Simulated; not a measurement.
# AlN (F-43m): ε∞ along the axis against strain, fitted and tested on a withheld row

System: AlN (F-43m), 1 N and 1 Al in the cell. From the study “AlN (F-43m): modes against uniaxial strain along [001]”.

Method: DFT LDA, scalar-relativistic, plane waves, PAW; PAW set soft_1. Settings shared by all rows: cutoff 420 eV. The PAW files were made for PBE; the program adapts parts of them to the functional of the run, but their partial waves stay those of PBE, an approximation that was not tested in this session. Only the zone centre was solved, so an instability at another wavevector cannot show here.

Stress is positive in compression; energies are extrapolated to zero smearing, and E0 is that at rest; the edges not held and the atoms are relaxed in each cell.

Computed values, one withheld:

| strain (%) | ε∞ along the axis |
| --- | --- |
| -4 | 4.5773 |
| -3 | ? |
| -2 | 4.5504 |
| -1 | 4.5427 |
| 0 | 4.5390 |
| 1 | 4.5395 |
| 2 | 4.5443 |
| 3 | 4.5536 |
| 4 | 4.5673 |

Choose a law, fit it, and give the withheld ε∞ along the axis (strain = -3 %).

**Law.** No simple law fixes how ε∞ follows the strain; it is smooth while the state stays the same, so a cubic is fitted. In symbols, ε∞ = c0 + c1 x + c2 x² + c3 x³, x in %.

**Fit.** Least squares on 8 rows gives c0 = 4.53902, c1 = -0.0016063, c2 = 0.0020809 and c3 = 2.2435e-5.

| strain (%) | computed | fit | computed − fit |
| --- | --- | --- | --- |
| -4 | 4.5773 | 4.57730 | 0.00000 |
| -2 | 4.5504 | 4.55038 | 0.00002 |
| -1 | 4.5427 | 4.54268 | 0.00002 |
| 0 | 4.5390 | 4.53902 | -0.00002 |
| 1 | 4.5395 | 4.53952 | -0.00002 |
| 2 | 4.5443 | 4.54431 | -0.00001 |
| 3 | 4.5536 | 4.55353 | 0.00007 |
| 4 | 4.5673 | 4.56733 | -0.00003 |

At zero strain ε∞ changes by -0.0354 % for each percent of strain.

**Prediction.** At strain = -3 % the law predicts 4.56196. The computed value is 4.5620, within one unit of its last digit of the prediction. The row lies between fitted rows, so this is an interpolation. The miss is of the size of the rounding of the printed values.

Wall times in the study that this comes from, which may hold more runs than are used here (LDA, AlN, 2 atoms, cutoff 420 eV), all on 4 threads of Arm Neoverse V2, shared host:

| run | k-mesh | runs | wall time |
| --- | --- | --- | --- |
| cell relaxation | 10×10×10 | 1 | 1.2 s |
| cell relaxation | 12×12×12 | 9 | 1.5 to 5 s each |
| DFPT phonons | 12×12×12 | 9 | 4.6 to 19 s each |

[Hosts, paths, dates, database ids (printed as entryN), source tags and the programs' standing remarks are cut or masked in the printed files.]
